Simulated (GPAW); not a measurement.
Consider As on a B site (antisite) in BAs.

```cif
data_structure
_symmetry_space_group_name_H-M 'P 1'
_symmetry_Int_Tables_number 1
_cell_length_a 6.7557
_cell_length_b 6.7557
_cell_length_c 6.7557
_cell_angle_alpha 60.000
_cell_angle_beta 60.000
_cell_angle_gamma 60.000
_cell_volume 218.02
loop_
_atom_site_label
_atom_site_type_symbol
_atom_site_fract_x
_atom_site_fract_y
_atom_site_fract_z
_atom_site_occupancy
As1 As 0.37555 0.37560 0.37546 1
As2 As 0.37450 0.37641 0.87339 1
As3 As 0.37546 0.87351 0.37557 1
As4 As 0.87340 0.37639 0.37453 1
As5 As 0.42401 0.85871 0.85870 1
As6 As 0.85963 0.42106 0.85946 1
As7 As 0.85867 0.85876 0.42421 1
As8 As 0.85952 0.86245 0.85986 1
As9 As 0.00208 0.99926 0.00223 1
B10 B 0.00346 0.00424 0.49649 1
B11 B 0.00233 0.49898 0.00235 1
B12 B 0.49611 0.00427 0.00357 1
B13 B 0.00354 0.49630 0.49654 1
B14 B 0.49640 0.00370 0.49639 1
B15 B 0.49672 0.49618 0.00347 1
B16 B 0.50002 0.50003 0.50002 1
```

Absorber: atom 9, with 4 As at 2.33 Å (tetrahedral; the defect atom itself). Method: GPAW, PBE, excited-electron core hole (neutral cell), 16-atom cell with 6.8 Å between holes, 4×4×4 k points, dipole transitions, Gaussian full width 2.14 eV up to 4 eV, rising linearly to 3.5 eV at 25 eV.

**Question.** Where do the maxima of the As K edge fall?

Main maxima up to 22 eV above the zero (height): 2.2 eV (1.73), 9.8 eV (1.35) and 16.0 eV (0.74). A K edge sees empty p states on the absorber. 

The As K spectrum (energy from the lowest empty level; intensity scaled to a mean of 1 over the first 20 eV):

| E (eV) | intensity |
| --- | --- |
| -2.0 | 0.01 |
| -1.5 | 0.04 |
| -1.0 | 0.12 |
| -0.5 | 0.29 |
| 0.0 | 0.56 |
| 0.5 | 0.90 |
| 1.0 | 1.25 |
| 1.5 | 1.54 |
| 2.0 | 1.71 |
| 2.5 | 1.69 |
| 3.0 | 1.50 |
| 3.5 | 1.23 |
| 4.0 | 1.00 |
| 4.5 | 0.91 |
| 5.0 | 0.94 |
| 5.5 | 1.03 |
| 6.0 | 1.12 |
| 6.5 | 1.16 |
| 7.0 | 1.17 |
| 7.5 | 1.18 |
| 8.0 | 1.21 |
| 8.5 | 1.25 |
| 9.0 | 1.30 |
| 9.5 | 1.34 |
| 10.0 | 1.34 |
| 10.5 | 1.28 |
| 11.0 | 1.15 |
| 11.5 | 0.99 |
| 12.0 | 0.84 |
| 12.5 | 0.73 |
| 13.0 | 0.67 |
| 13.5 | 0.65 |
| 14.0 | 0.66 |
| 14.5 | 0.68 |
| 15.0 | 0.70 |
| 15.5 | 0.73 |
| 16.0 | 0.74 |
| 16.5 | 0.73 |
| 17.0 | 0.71 |
| 17.5 | 0.68 |
| 18.0 | 0.66 |
| 18.5 | 0.64 |
| 19.0 | 0.63 |
| 19.5 | 0.62 |
| 20.0 | 0.62 |
| 20.5 | 0.63 |
| 21.0 | 0.64 |
| 21.5 | 0.65 |
| 22.0 | 0.67 |
| 22.5 | 0.70 |
| 23.0 | 0.74 |

The script folds with a Gaussian, whereas the core hole's own line is a Lorentzian, so the onset is too steep and the first peak too high. The cell shows no gap over 0.35 eV; the host's own band filling, the defect's levels or the functional may be the cause. In so small a cell the defects form an ordered array, and no site is far from one. Lifetime broadening is put in by hand, and intensities beyond about 20 eV depend on it and on the partial waves; weight that the partial waves miss at high energy is lost.

Wall times of the underlying runs (GPAW, PBE, B7As9, 16 atoms, cutoff 400 eV), all on 4 MPI ranks of Arm Neoverse V1, shared host:

| run | k-mesh | spectrum's k-mesh | empty bands | core hole | wall time |
| --- | --- | --- | --- | --- | --- |
| SCF | 4×4×4 | – | – | – | 41 s |
| core-level spectrum | 3×3×3 | 4×4×4 | 104 | XCH | 1.7 min |

[Banner, clock and machine lines of the logs are left out without a mark of their own.]

[Logs are printed without paths, hosts, clocks, repeated set-up lines and the standing remarks that a program may print on its own settings, such as how far it seeks lower states.]

[Hosts, paths, dates, database ids (printed as entryN), source tags and the programs' standing remarks are cut or masked in the printed files.]

[Lists of maxima count a maximum above −3 eV only where it reaches 4 % of the highest in the window and stands out from its surroundings by 2 % of it (1.5 % where it reaches 55 %); shoulders and weaker maxima are passed over, and of the rest the first, up to two pre-edge ones and the few strongest are named.]
